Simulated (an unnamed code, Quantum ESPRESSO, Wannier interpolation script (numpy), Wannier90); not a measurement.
## Berry curvature and Hall response of FeNi

Wanted: a Wannier model of FeNi with spin–orbit coupling, checked against the run, and its Hall response.

Main program and level: unnamed code; PBE, plane waves, spinors with spin–orbit coupling; Wannier interpolation.

## 1. Set-up

Symmetry: Cmmm, No. 65, orthorhombic system. Conventional cell: a = 2.874 Å, b = 3.963 Å, c = 3.949 Å, α = 90.00°, β = 90.00°, γ = 90.00°. Nearest to Fe lie 4 Ni at 2.44 Å and 4 Fe at 2.45 Å. Ni has 4 Fe at 2.44 Å and 4 Ni at 2.45 Å nearest. Farther neighbours are not listed.

Coordinates:

```cif
data_structure
_symmetry_space_group_name_H-M 'P 1'
_symmetry_Int_Tables_number 1
_cell_length_a 2.4476
_cell_length_b 2.4476
_cell_length_c 3.9493
_cell_angle_alpha 90.000
_cell_angle_beta 90.000
_cell_angle_gamma 108.094
_cell_volume 22.49
loop_
_atom_site_label
_atom_site_type_symbol
_atom_site_fract_x
_atom_site_fract_y
_atom_site_fract_z
_atom_site_occupancy
Fe1 Fe 0.00000 0.00000 0.00000 1
Ni2 Ni 0.50000 0.50000 0.50000 1
```

The cell is taken from the Materials Project. The cell comes from a database of computed structures and need not be a phase that has been made.

## 2. SCF on spinors

Without spin–orbit coupling the anomalous Hall conductivity of a collinear magnet vanishes, so the run uses two-component states. It also sets the energy scale for the windows of the Wannier step. With the coupling on, the direction of the moments lowers the symmetry and decides which components may be finite. A path through the zone is solved too, as a test for the model.

Starting order: parallel moments, majority spin along (0.00, 0.00, 1.00).

Contents of input.yaml:

```yaml
crystal:
  lattice:
    - [1.437016, -1.981312, 0.0]
    - [1.437016, 1.981312, 0.0]
    - [0.0, 0.0, 3.949288]
  atoms:
    - { symbol: Fe, position: [0.0, 0.0, 0.0], spin: 2.8, spin_axis: [0.0, 0.0, 1.0] }
    - { symbol: Ni, position: [0.5, 0.5, 0.5], spin: 1.0, spin_axis: [0.0, 0.0, 1.0] }
kpoints:
  mp_grid: { grid: [9, 9, 5] }
  band_path:
    path:
      - [0.0, 0.0, 0.0]
      - [-0.5, 0.5, 0.0]
      - [-0.3815096059, 0.6184903941, 0.0]
      - [0.3815096059, 0.3815096059, 0.0]
      - [0.0, 0.0, 0.0]
      - [0.0, 0.0, 0.5]
    npoints: 15
scf:
  occupations: { method: methfessel_paxton, width: 0.01 }
  n_extra_bands: 20
  max_iter: 120
hamiltonian:
  xc: pbe
  pseudopotentials: { kind: nc_fr }
magnetization:
  noncollinear: true
  spin_orbit: true
basis:
  ecutwfc: 1070.0
output:
  write_bands: true
  eigenvalues: true
checkpoint:
  write: ck
```

The run is started by

```bash
$ dft run input.yaml --threads 2 --pin off --max-ram 6144MiB --backend cpu --events-out ev --progress --plain --runs-dir out
```

Numbers of over 12 decimals in the logs are rounded to 6 here.

What it wrote:

```text
Warning: basis.ecutwfc = 1070 eV is below the records' recommended 1333.357926 eV, and the density's cutoff is lower with it unless basis.ecutrho_ratio is high enough to keep the records' density cutoff: compare with a run at a higher cutoff
scf.n_extra_bands = 20 over 34 filled bands (N_el = 34.0): the run solves 54 bands
Engine: dft, aarch64-unknown-linux-gnu
Pseudopotentials: kind: nc_fr
Pseudopotential: Fe, nc_fr, valence charge 16, recommended cutoff 1224.512381 eV (normal), Fe.nc_fr.paw (PseudoDojo's, or run here from an input of PseudoDojo's: the run reads no file of this project's for it)
Pseudopotential: Ni, nc_fr, valence charge 18, recommended cutoff 1333.357926 eV (normal), Ni.nc_fr.paw (PseudoDojo's, or run here from an input of PseudoDojo's: the run reads no file of this project's for it)
Functional definition: PBE
  parameter kappa = 0.804
  parameter beta = 0.066725
  exchange = pbe_x(kappa = kappa, mu = beta*pi^2/3)
  correlation = pbe_c(beta = beta)
Crystal: 2 atoms, lattice volume = 22.489 Å³
Basis set: ecut = 1070 eV, 1821 PW (Γ)
Bands: 54, of which v1, the nominal top of the filled ones, is band 34 counted from 1 (33 counted from 0)
Symmetry: 4 space group operations + 4 with time reversal
Magnetic group: BNS 65.485 (UNI 583), of the structure as read, at distance tolerance 2.8e-5 Å
k-points: 75 of 405 (time reversal used)
Projection manifold: j_resolved (fully-relativistic pseudo-atomic orbitals)
Non-local potential: Fe, projectors of the file, l = 0: 2, l = 1: 4, l = 2: 4
Non-local potential: Ni, projectors of the file, l = 0: 2, l = 1: 4, l = 2: 4
Initial density: superposition of atomic densities (chi_scale 0.1, normalization cell)
Starting moments: Σ|m| = 3.8 μB on 2 of 2 sites
Initial wavefunctions: pseudopotential atomic-orbital guess
Functional: x = pbe(κ = 0.804, μ = 0.219515), c = pbe(β = 0.066725)
SCF iter   1: F=—  HF=-7975.089332 eV  |F-HF|=—  |Δ(HF+E_count)|=         —  Δρ=1.55e-1  dr2=1.78e0  dr2_m=1.23e0  ethr=3.10e-3  |M|=3.25e0 ∫|m|=3.33e0 μB  |m|>n=0.0e0 m-floor=0.0e0 τ_xc=0.0e0 mc-row=0.0e0  β_m=0.30  ⟨swp⟩=8.2  Hψ=22733  notcnv=0  defer=514
preconditioner: auto → none  [insulator: Δε(μ)=0.019 eV  Ē_g=14.463 eV  σ=0.010 eV  W_gap=0.84  n_scr=6 (ndim 8)  ℏωp=33.2 eV  f_vac=0.000  D(μ)=2.24/eV (n_scr^D=30)  ε∞_Penn≈6.3]
SCF iter   2: F=—  HF=-7976.951737 eV  |F-HF|=—  |Δ(HF+E_count)|=    1.86e0  S|Δr|=    0.00e0  Δρ=4.25e-1  dr2=5.04e1  dr2_m=3.22e0  ethr=3.10e-3  |M|=3.12e0 ∫|m|=3.21e0 μB  |m|>n=0.0e0 m-floor=0.0e0 τ_xc=8.7e-4 mc-row=0.0e0  β_m=0.30  ⟨swp⟩=2.9  Hψ=7065  notcnv=0  defer=1035
SCF iter   3: F=—  HF=-7975.074753 eV  |F-HF|=—  |Δ(HF+E_count)|=    1.88e0  S|Δr|=    0.00e0  Δρ=9.99e-2  dr2=5.12e-2  dr2_m=5.15e-1  ethr=3.10e-3  |M|=3.24e0 ∫|m|=3.38e0 μB  |m|>n=0.0e0 m-floor=0.0e0 τ_xc=1.9e-3 mc-row=0.0e0  β_m=0.30  ⟨swp⟩=2.5  Hψ=5687  notcnv=0  defer=819
SCF iter   4: F=—  HF=-7975.149888 eV  |F-HF|=—  |Δ(HF+E_count)|=   7.51e-2  S|Δr|=    0.00e0  Δρ=7.93e-2  dr2=5.09e-2  dr2_m=3.24e-1  ethr=1.51e-4  |M|=3.25e0 ∫|m|=3.42e0 μB  |m|>n=0.0e0 m-floor=0.0e0 τ_xc=2.5e-3 mc-row=0.0e0  β_m=0.30  ⟨swp⟩=2.1  Hψ=7537  notcnv=0  defer=1034
SCF iter   5: F=—  HF=-7975.193483 eV  |F-HF|=—  |Δ(HF+E_count)|=   4.36e-2  S|Δr|=    0.00e0  Δρ=5.95e-2  dr2=1.77e-2  dr2_m=1.82e-1  ethr=1.50e-4  |M|=3.25e0 ∫|m|=3.45e0 μB  |m|>n=0.0e0 m-floor=0.0e0 τ_xc=3.1e-3 mc-row=0.0e0  β_m=0.30  ⟨swp⟩=2.1  Hψ=4496  notcnv=0  defer=1034
SCF iter   6: F=—  HF=-7975.220982 eV  |F-HF|=—  |Δ(HF+E_count)|=   2.75e-2  S|Δr|=    0.00e0  Δρ=4.54e-2  dr2=1.26e-3  dr2_m=1.06e-1  ethr=5.21e-5  |M|=3.25e0 ∫|m|=3.47e0 μB  |m|>n=0.0e0 m-floor=0.0e0 τ_xc=3.6e-3 mc-row=0.0e0  β_m=0.30  ⟨swp⟩=2.1  Hψ=4768  notcnv=0  defer=1034
SCF iter   7: F=—  HF=-7975.238301 eV  |F-HF|=—  |Δ(HF+E_count)|=   1.73e-2  S|Δr|=    0.00e0  Δρ=3.56e-2  dr2=1.53e-4  dr2_m=6.52e-2  ethr=3.70e-6  |M|=3.25e0 ∫|m|=3.49e0 μB  |m|>n=0.0e0 m-floor=0.0e0 τ_xc=4.1e-3 mc-row=0.0e0  β_m=0.30  ⟨swp⟩=2.2  Hψ=6343  notcnv=0  defer=1036
SCF iter   8: F=—  HF=-7975.249190 eV  |F-HF|=—  |Δ(HF+E_count)|=   1.09e-2  S|Δr|=    0.00e0  Δρ=2.83e-2  dr2=7.13e-4  dr2_m=4.13e-2  ethr=4.50e-7  |M|=3.25e0 ∫|m|=3.50e0 μB  |m|>n=0.0e0 m-floor=0.0e0 τ_xc=4.4e-3 mc-row=0.0e0  β_m=0.30  ⟨swp⟩=2.5  Hψ=6721  notcnv=0  defer=1034
Mixer restart at iter 8: flushing history
spin-set hold released at iteration 8 (site moments contracting): the magnetisation degrees of freedom join the quasi-Newton model from the next iteration; the mixer history was flushed
SCF iter   9: F=—  HF=-7975.256201 eV  |F-HF|=—  |Δ(HF+E_count)|=   7.01e-3  S|Δr|=    0.00e0  Δρ=2.12e-2  dr2=3.69e-3  dr2_m=2.32e-2  ethr=4.50e-7  |M|=3.25e0 ∫|m|=3.51e0 μB  |m|>n=0.0e0 m-floor=0.0e0 τ_xc=4.7e-3 mc-row=0.0e0  β_m=0.65  ⟨swp⟩=2.7  Hψ=6529  notcnv=0  defer=1034
SCF iter  10: F=—  HF=-7975.318163 eV  |F-HF|=—  |Δ(HF+E_count)|=   6.20e-2  S|Δr|=    0.00e0  Δρ=5.92e-2  dr2=9.38e-1  dr2_m=6.72e-2  ethr=4.50e-7  |M|=3.27e0 ∫|m|=3.54e0 μB  |m|>n=0.0e0 m-floor=0.0e0 τ_xc=5.3e-3 mc-row=0.0e0  β_m=0.18  ⟨swp⟩=3.8  Hψ=9661  notcnv=0  defer=1035  recentre
SCF iter  11: F=—  HF=-7975.263845 eV  |F-HF|=—  |Δ(HF+E_count)|=   5.43e-2  S|Δr|=    0.00e0  Δρ=1.21e-2  dr2=3.15e-4  dr2_m=7.58e-3  ethr=4.50e-7  |M|=3.25e0 ∫|m|=3.53e0 μB  |m|>n=0.0e0 m-floor=0.0e0 τ_xc=5.1e-3 mc-row=0.0e0  β_m=0.40  ⟨swp⟩=3.4  Hψ=9849  notcnv=0  defer=1037
SCF iter  12: F=—  HF=-7975.267318 eV  |F-HF|=—  |Δ(HF+E_count)|=   3.47e-3  S|Δr|=    0.00e0  Δρ=1.83e-3  dr2=1.40e-4  dr2_m=1.72e-4  ethr=4.50e-7  |M|=3.26e0 ∫|m|=3.56e0 μB  |m|>n=0.0e0 m-floor=0.0e0 τ_xc=5.6e-3 mc-row=0.0e0  β_m=0.42  ⟨swp⟩=2.9  Hψ=7070  notcnv=0  defer=1037
SCF iter  13: F=—  HF=-7975.267333 eV  |F-HF|=—  |Δ(HF+E_count)|=   1.51e-5  S|Δr|=    0.00e0  Δρ=9.01e-4  dr2=7.59e-5  dr2_m=4.19e-5  ethr=4.10e-7  |M|=3.26e0 ∫|m|=3.56e0 μB  |m|>n=0.0e0 m-floor=0.0e0 τ_xc=5.6e-3 mc-row=0.0e0  β_m=0.54  ⟨swp⟩=2.1  Hψ=3669  notcnv=0  defer=1037
SCF iter  14: F=—  HF=-7975.267335 eV  |F-HF|=—  |Δ(HF+E_count)|=   1.98e-6  S|Δr|=    0.00e0  Δρ=4.83e-4  dr2=3.22e-5  dr2_m=1.17e-5  ethr=2.23e-7  |M|=3.26e0 ∫|m|=3.56e0 μB  |m|>n=0.0e0 m-floor=0.0e0 τ_xc=5.6e-3 mc-row=0.0e0  β_m=0.51  ⟨swp⟩=2.1  Hψ=3852  notcnv=0  defer=1037
SCF iter  15: F=—  HF=-7975.267333 eV  |F-HF|=—  |Δ(HF+E_count)|=   2.08e-6  S|Δr|=    0.00e0  Δρ=2.52e-4  dr2=4.15e-6  dr2_m=3.31e-6  ethr=9.46e-8  |M|=3.26e0 ∫|m|=3.56e0 μB  |m|>n=0.0e0 m-floor=0.0e0 τ_xc=5.6e-3 mc-row=0.0e0  β_m=0.75  ⟨swp⟩=2.1  Hψ=3985  notcnv=0  defer=1037
SCF iter  16: F=—  HF=-7975.267334 eV  |F-HF|=—  |Δ(HF+E_count)|=   8.33e-7  S|Δr|=    0.00e0  Δρ=6.33e-5  dr2=5.10e-7  dr2_m=5.73e-8  ethr=1.22e-8  |M|=3.26e0 ∫|m|=3.56e0 μB  |m|>n=0.0e0 m-floor=0.0e0 τ_xc=5.6e-3 mc-row=0.0e0  β_m=0.71  ⟨swp⟩=2.5  Hψ=5101  notcnv=0  defer=1037
SCF iter  17: F=-7975.267334 eV  HF=-7975.267334 eV  |F-HF|=1.11e-8  |Δ(HF+E_count)|=   4.68e-8  S|Δr|=    0.00e0  Δρ=1.52e-5  dr2=1.74e-8  dr2_m=1.03e-8  ethr=2.94e-10  |M|=3.26e0 ∫|m|=3.56e0 μB  |m|>n=0.0e0 m-floor=0.0e0 τ_xc=5.6e-3 mc-row=0.0e0  ⟨swp⟩=8.6  Hψ=19311  notcnv=0
SCF 1 converged in 17 iterations: F = -7975.267334 eV  dr2 = 1.74e-8
NSCF: frozen V_eff on 76 k-points
SCF converged after 17 iterations
Stability not checked: this state was not tested for a lower state beside it, because cold or Methfessel-Paxton smearing, or corrected tetrahedra, fill the levels in a way that the test cannot read (fill_not_monotonic; see scf.lower_state_search)
Magnetization: |M| = 3.2570 μB,  M = (-0.0000, -0.0000, +3.2570) μB
Absolute magnetization: 3.5562 μB (∫|m|)
  site 0: m = (+0.0000, -0.0000, +2.6780) μB, |m| = 2.6780 μB  (R = 1.01 Å)
  site 1: m = (-0.0000, -0.0000, +0.6761) μB, |m| = 0.6761 μB  (R = 1.01 Å)
Free energy (F): -7975.267334 eV
Harris-Foulkes:  -7975.267334 eV  (|F-HF|=1.11e-8)
Internal energy: -7975.267329 eV  (E = F + TS)
E sigma→0 (E₀):  -7975.267333 eV
Entropy (-TS):   -0.000005 eV (-0.002 meV/atom)
Fermi energy:    18.596586 eV
--- Per-component energies (eV) ---
  E_band       = -495.390496
  E_kinetic    = 3712.854665
  E_local      = -6470.573849  (includes V_loc(G=0)·N_el)
  E_nonlocal   = -906.914610
  E_hartree    = 2129.731884
  E_xc         = -1067.261858
  E_vxc        = -1090.218245  (∫ρ·V_xc dr)
  E_ewald      = -5373.103561
  E_smearing   = -0.000005  (= −TS)
  E_closure    = -0.000000  (closes the sum)
  Σ components = -7975.267334   (vs F -7975.267334, Δ=0.00e0)
--- Band table (eV; the first three rows and the last of 75) ---
  k-point 0: bands = [... 30 lower, 17.4436, 17.6575, 18.0726, 18.2377, 18.3760, 18.7720, 18.7795, 20.2265, ... 16 higher]
  k-point 1: bands = [... 30 lower, 17.3868, 17.4786, 17.5617, 17.7416, 17.9833, 18.0707, 18.4998, 20.1732, ... 16 higher]
  k-point 2: bands = [... 30 lower, 17.2713, 17.3393, 17.3947, 17.5939, 17.7609, 18.0629, 18.0923, 19.6984, ... 16 higher]
  k-point 74: bands = [... 30 lower, 17.8946, 18.2521, 18.5517, 18.9717, 19.4386, 20.9686, 21.3084, 22.2509, ... 16 higher]
```

Run time: 76 s. Hardware: 2 threads of Arm Neoverse V2, shared host; peak memory 0.66 GiB.

Read from the output:

| Property | Result |
| --- | --- |
| Fermi energy | 18.60 eV |
| magnetization | 3.257 μB |

Spin moment about the atom, smooth weight 0.5 Å wide by atom:

| atom | x (μB) | y (μB) | z (μB) | size |
| --- | --- | --- | --- | --- |
| Fe1 | 0.00 | 0.00 | 2.58 | 2.58 |
| Ni2 | 0.00 | 0.00 | 0.68 | 0.68 |

The run ends ferromagnetic, in the typed pattern.

The cutoff lies under the one recommended for these potentials, to save time; total energies need not be converged at it.

## 3. Overlaps and projections

Hall sums need up to millions of k-points, far too many to solve directly. Wannier functions carry the Hamiltonian from a coarse mesh to any point. States in the frozen window are kept exactly on the mesh, and the wide outer window gives the s and p orbitals states to project on.

Trial orbitals: Fe 4s, Fe 4p, Fe 3d, Ni 4s, Ni 4p and Ni 3d (36 spinor functions). The windows are counted from the Fermi energy of the run before: outer to 48.0 eV above it, frozen to 3.0 eV.

input.yaml, the sections that differ from step 2:

```yaml
kpoints:
  mp_grid: { grid: [9, 9, 5] }
checkpoint:
  read: ck
  post_process_only: true
output:
  wannier:
    kmesh: [6, 6, 4]
    projections:
      - { species: Fe, l: s, shell: 4 }
      - { species: Fe, l: p, shell: 4 }
      - { species: Fe, l: d, shell: 3 }
      - { species: Ni, l: s, shell: 4 }
      - { species: Ni, l: p, shell: 4 }
      - { species: Ni, l: d, shell: 3 }
    seedname: w
    disentanglement: { window: [9.47, 66.6], frozen_window: [9.47, 21.6] }
# crystal, scf, hamiltonian, magnetization, basis: as in step 2
```

What it wrote:

```text
[...]
Fe: the file doesn't list 4p, so it is added from the neutral free atom
Ni: the file doesn't list 4p, so it is added from the neutral free atom
[...]
Crystal: 2 atoms, lattice volume = 22.489 Å³
Basis set: ecut = 1070 eV, 1821 PW (Γ)
Bands: 54, of which v1, the nominal top of the filled ones, is band 34 counted from 1 (33 counted from 0)
Symmetry: 4 space group operations + 4 with time reversal
[...]
k-points: 75 of 405 (time reversal used)
Projection manifold: j_resolved (fully-relativistic pseudo-atomic orbitals)
[...]
Stability of the state it starts from, as read at its close in the noncollinear treatment: not read, because cold or Methfessel-Paxton smearing, or corrected tetrahedra, fill the levels in a way that the test cannot read (fill_not_monotonic)
Starting moments: Σ|m| = 3.8 μB on 2 of 2 sites; this step starts from the density that it was given
[...]
NSCF: frozen V_eff on 75 k-points
SCF 1: post-processed at a frozen density
[...]
WARN: eigensolver did not converge (k=2): 2 band(s) unlocked after 20 sweeps at ethr=2.27e-12 eV (storage-precision floor; scheduled 1.00e-12 eV) (lowest unlocked band 52, counted from 0; max residual 3.55e-4 eV among the unlocked bands, 3.55e-4 eV over every band; other slots of this pass that fall short are told together in one closing line; warning suppressed until the next SCF loop or pass starts)
WARN: eigensolver did not converge in 21 slots of this pass, the one above among them; of largest residual over every band (k=22): 2 band(s) unlocked (lowest unlocked band 52, counted from 0; max residual 1.29e-2 eV among the unlocked bands, 1.29e-2 eV over every band); of lowest unlocked band (k=4): band 50
the Wannier pass solved 42 of the 144 points of its mesh, and has the states at the others by symmetry: states obtained by the crystal's operations at points that were solved too leave a residual of 1.12e-12 eV (read by the count's bands and the next), within 1.11e-5 eV
[...]
post-processed at a frozen density (a non-self-consistent diagonalisation pass)
Frozen density: held to its close (this run's Kohn–Sham map moves it by 0.999 times the closing residual that it is held to, a close tighter than 2.5e-8 e/Å³ being held as that figure; up to 4 times is held)
Magnetization: |M| = 3.2570 μB,  M = (+0.0000, +0.0000, +3.2570) μB
Absolute magnetization: 3.5562 μB (∫|m|)
  site 0: m = (+0.0000, -0.0000, +2.6780) μB, |m| = 2.6780 μB  (R = 1.01 Å)
  site 1: m = (-0.0000, -0.0000, +0.6761) μB, |m| = 0.6761 μB  (R = 1.01 Å)
Free energy (F): -7975.267334 eV
[...]
Internal energy: -7975.267329 eV  (E = F + TS)
E sigma→0 (E₀):  -7975.267333 eV
Entropy (-TS):   -0.000005 eV (-0.002 meV/atom)
Fermi energy:    18.596586 eV
[...]
--- Band table (eV; the first three rows and the last of 75) ---
  k-point 0: bands = [... 30 lower, 17.4436, 17.6575, 18.0726, 18.2377, 18.3760, 18.7720, 18.7795, 20.2265, ... 16 higher]
  k-point 1: bands = [... 30 lower, 17.3868, 17.4786, 17.5617, 17.7416, 17.9833, 18.0707, 18.4998, 20.1732, ... 16 higher]
  k-point 2: bands = [... 30 lower, 17.2713, 17.3393, 17.3947, 17.5939, 17.7609, 18.0629, 18.0923, 19.6984, ... 16 higher]
  k-point 74: bands = [... 30 lower, 17.8946, 18.2521, 18.5517, 18.9717, 19.4386, 20.9686, 21.3084, 22.2509, ... 16 higher]
```

Run time: 2.6 min. Hardware: 2 threads; peak memory 1.7 GiB.

The run warns that some states missed the solver's threshold; the test on the path below shows whether that reached the model.

The run wrote the overlaps, projections and energies for the next step.

(Part 1 of 3 ends here.)

[Logs and program files are shortened in this print: banners, set-up blocks, solver, clock and traceback lines can be left out without a mark of their own.]

[Logs are printed without paths, hosts, clocks, repeated set-up lines and the standing remarks that a program may print on its own settings, such as how far it seeks lower states.]

[Hosts, paths, dates, database ids (printed as entryN), source tags and the programs' standing remarks are cut or masked in the printed files.]

[Where a cell is said to come from a database of computed structures, the database is the Materials Project.]

[Lattice constants of own cells that a recipe calls measured were typed without a cited source.]

[This study's Quantum ESPRESSO runs used version 7.5.]
